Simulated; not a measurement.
# Charge state +2 of V_C (site 1) in SiC (P6_3mc), part 2 of 2

How does the lattice of SiC (P6_3mc) respond to V_C (site 1) at charge +2, and which states lie at the filling edge? The model is a cell of 108 host atoms with 1 C taken out.

Plane-wave PAW DFT, r2SCAN; relaxation and single points of a defect supercell at fixed charge in a uniform background.

So far: Starting point; Relaxation, r2SCAN.

## 3. Single point

Level of this step: plane-wave PAW DFT, r2SCAN; single point of a charged defect supercell on the structure relaxed with r2SCAN; PAW set soft_1.

Defect states can disperse in a cell of this size, so the energy is taken again at a 2×2×2 shifted mesh, on the relaxed structure. This run also reports how far each state near the gap is spread.

The sampling is now a 2×2×2 shifted mesh.

Contents of qp2.point/input.yaml:

```yaml
crystal:
  checkpoint: "../qp2.relax.run"
  host: checkpoint
total_charge: 2
basis:
  ecutwfc: 500
  xc_grid: 2
hamiltonian:
  xc: r2scan
  pseudopotentials: { kind: paw, paw: { folder: soft_1 } }
kpoints:
  mp_grid: { grid: [2, 2, 2], shift: [0.5, 0.5, 0.5] }
scf:
  occupations: { method: fermi_dirac, width: 0.01 }
  max_iter: 80
output:
  forces: true
  eigenvalues: true
  charged_corrections:
    epsilon: [7.09, 7.09, 7.35]
    static_epsilon: [10.43, 10.43, 10.95]
    defect_position: [0.555556, 0.444444, 0.541528]
  eigenstates: { localisation: true }
  populations: true
checkpoint:
  read: "../qp2.relax.run"
  write: "../qp2.point.run"
  compress: false
  write_wavefunctions: false
  write_every: 100000
```

On the command line:

```bash
> dft run input.yaml --threads 4 --pin off --max-ram 15073MiB --backend cpu --events-out ev --progress --plain --runs-dir out
```

Numbers of over 12 decimals in the logs are rounded to 6 here.

The program printed:

```text
[...]
crystal.checkpoint: the structure is that of <dir>, a `relax` run, at its step 6: its result, under r2scan at a charge of 2 e; 107 atoms read, 0 with a starting moment; crystal.structure_sha256 for this input is
[...]
Crystal: 107 atoms, lattice volume = 1167.076 Å³
Basis set: ecut = 500 eV, 29623 PW (Γ), exchange–correlation on 144×144×240 points (8 copies of the dense FFT grid, shifted against one another)
Bands: 320, of which v1, the nominal top of the filled ones, is band 213 counted from 1 (212 counted from 0)
Symmetry: 1 space group operations
[...]
k-points: 4 of 8 (time reversal used)
[...]
SCF iter   7: F=-47894.645827 eV  HF=-47894.645827 eV  |F-HF|=1.04e-9  |Δ(HF+E_count)|=   4.05e-8  Δρ=8.74e-7  dr2=1.14e-8  dr2_τ=6.02e-10  ethr=2.35e-11  ⟨swp⟩=9.0  Hψ=5287  notcnv=0
SCF 1 converged in 7 iterations: F = -47894.645827 eV  dr2 = 1.14e-8
[...]
SCF converged after 7 iterations
Free energy (F): -47894.645827 eV
[...]
Internal energy: -47894.645827 eV  (E = F + TS)
E sigma→0 (E₀):  -47894.645827 eV
Fermi energy:    9.603075 eV
[...]
--- Forces (eV/Å), atoms counted from 1 ---
  atom   1  Si     0.04017997    -0.02432964     0.03759864
  atom   2  Si    -0.04288951     0.04075537     0.01400089
  [... 8 atoms left out ...]
  atom  11  C      0.11570150     0.00000953     0.07378681
  [... 11 atoms left out ...]
  atom  23  C     -0.10153330    -0.04201041    -0.03653143
  [... 23 atoms left out ...]
  atom  47  C     -0.00971760     0.06383608    -0.01200546
  [... 3 atoms left out ...]
  atom  51  Si     0.00773067     0.00089732     0.12756614
  [... 1 atom left out ...]
  atom  53  Si    -0.01486290     0.03860087    -0.00217094
  [... 3 atoms left out ...]
  atom  57  C     -0.00391063    -0.00446920    -0.05026268
  [... 12 atoms left out ...]
  atom  70  C     -0.01714319     0.09694595    -0.03207283
  [... 17 atoms left out ...]
  atom  88  Si     0.10739677    -0.06131415    -0.02246788
  [... 5 atoms left out ...]
  atom  94  C     -0.06531992    -0.03375279    -0.01645190
  [... 5 atoms left out ...]
  atom 100  Si    -0.03280183    -0.00820710    -0.00294486
  [... 7 atoms left out ...]
  max |Σ_I F_I| component: 8.93e-2 eV/Å
[...]
F Makov-Payne    = n/a  (the rows are of the electrons' constant alone; dft place-levels tells what screens the charge)
[...]
--- Band table (eV) ---
[...]
[... further k-points left out ...]
--- Löwdin populations: 107 sites ---
  site symbol       q [e]
     0     Si      2.9474
     1     Si      2.9470
  [... 8 atoms left out ...]
    10      C      4.9199
  [... 11 atoms left out ...]
    22      C      4.9127
  [... 23 atoms left out ...]
    46      C      4.9115
  [... 3 atoms left out ...]
    50     Si      3.0829
  [... 1 atom left out ...]
    52     Si      3.1140
  [... 3 atoms left out ...]
    56      C      4.9161
  [... 12 atoms left out ...]
    69      C      4.9128
  [... 17 atoms left out ...]
    87     Si      3.1463
  [... 5 atoms left out ...]
    93      C      4.9115
  [... 5 atoms left out ...]
    99     Si      3.1137
  [... 7 atoms left out ...]
  spilling = 0.009918 (of n_electrons = 426.000000)
```

Run time: 2.6 min. Hardware: 4 threads of Arm Neoverse V2, shared host; peak memory 8.2 GiB.

In the SCF lines HF is the Harris–Foulkes energy and dr2 the Hartree energy of the density residual, in eV; the loop may stop once dr2 is under the threshold and the program's other checks hold. Hψ counts applications of the Hamiltonian.

Under r2SCAN at a 2×2×2 shifted mesh the largest force component on this structure is 0.19 eV/Å, so it isn't at rest in these settings.

States next to the filling edge at the first k-point, on the run's own zero (eigenstates.tsv). The participation number counts the atoms that a state is spread over, of 107; bands count from 0.

| spin | band | energy (eV) | occupation | participation | largest share on | share |
| --- | --- | --- | --- | --- | --- | --- |
| both | 207 | 8.084 | 2.00 | 64.6 | C48 | 0.04 |
| both | 208 | 8.171 | 2.00 | 62.9 | C22 | 0.04 |
| both | 209 | 8.253 | 2.00 | 69.9 | C105 | 0.04 |
| both | 210 | 8.318 | 2.00 | 67.5 | C83 | 0.03 |
| both | 211 | 8.386 | 2.00 | 61.8 | C71 | 0.04 |
| both | 212 | 8.518 | 2.00 | 60.8 | C24 | 0.03 |
| both | 213 | 10.429 | 0.00 | 9.6 | Si53 | 0.21 |
| both | 214 | 10.900 | 0.00 | 15.6 | Si100 | 0.13 |
| both | 215 | 10.937 | 0.00 | 11.8 | Si51 | 0.19 |
| both | 216 | 11.680 | 0.00 | 80.6 | Si51 | 0.03 |
| both | 217 | 11.735 | 0.00 | 96.4 | Si88 | 0.03 |

Under r2SCAN at the first k-point of a 2×2×2 shifted mesh, the highest filled state is spread over 61 of 107 atoms, and the lowest empty one, 1.91 eV above it, is spread over 10 of 107 atoms.

Valence electrons by atom (Löwdin), nearest atoms first, with the excess over far atoms of the same element, which can also hold differences between inequivalent host sites (the log counts sites from 0):

| atom | distance from the centre (Å) | electrons | excess |
| --- | --- | --- | --- |
| Si88 | 2.03 | 3.146 | 0.189 |
| Si53 | 2.07 | 3.114 | 0.157 |
| Si100 | 2.07 | 3.114 | 0.156 |
| Si51 | 2.11 | 3.083 | 0.126 |
| C47 | 3.11 | 4.912 | -0.028 |
| C94 | 3.12 | 4.911 | -0.028 |
| C23 | 3.12 | 4.913 | -0.027 |
| C70 | 3.12 | 4.913 | -0.027 |

From the caveats of place-levels on the r2SCAN run of this state at a 2×2×2 shifted mesh, each cut to its opening words:

- charge +2: it parts from the run at its places by a charge that spreads by about 1.7 Å along one vector (1.4 Å or more is wide), by its potential at epsilon [7.09, 7.09, [...]

## 4. What came out

```json
{"charge": "+2", "total moment": "none, the run has no spin polarisation", "energy gained in the first finished relaxation of this state as set up": "4.30 eV, from the randomly displaced start", "largest displacement from the ideal sites": "0.19 Å", "atoms nearest to the centre": "Si 2.03, Si 2.07, Si 2.07, Si 2.11, C 3.11, C 3.12, C 3.12, C 3.12, C 3.12, C 3.12, C 3.13, C 3.13, C 3.13, C 3.13 Å", "highest filled state at the first k-point": "spread over 61 of 107 atoms", "lowest empty state at the first k-point": "1.91 eV above it, spread over 10 of 107 atoms"}
```

At charge +2 the cell relaxes by 4.30 eV from its start (a figure that depends in part on that start) in its first finished relaxation; after the last one (r2SCAN) atoms stand up to 0.19 Å from the ideal sites; at the first k-point the highest filled state is spread over 61 of 107 atoms and the lowest empty one lies 1.91 eV above it. place-levels (r2SCAN) holds charge +2 at 0 μB, and puts (+2/+1) at 1.30 eV above the valence top, with a gap of 2.37 eV. The energy fell by 4.299 eV from the randomly displaced start; against the sites as typed, Si51 ends farthest off, by 0.19 Å, once the mean shift is taken out. Against a neutral run at the same places, place-levels reads the difference in charge as wide (1.67 Å where it is widest against the cell, wide from 1.41 Å); the carrier so read can be that of either run. What this leaves open: r2SCAN makes the gap too small and tends to spread out bound carriers; force components of up to 0.19 eV/Å remain in a run at the final settings.

[Logs are printed without paths, hosts, clocks, repeated set-up lines and the standing remarks that a program may print on its own settings, such as how far it seeks lower states.]

[Hosts, paths, dates, database ids (printed as entryN), source tags and the programs' standing remarks are cut or masked in the printed files.]

[A defect's name tells the site on which it was built; relaxed atoms can leave that site.]

[For some hosts the program warned that the k-mesh of the response run may be too coarse for force constants and the static dielectric constant; such warnings are not shown here.]
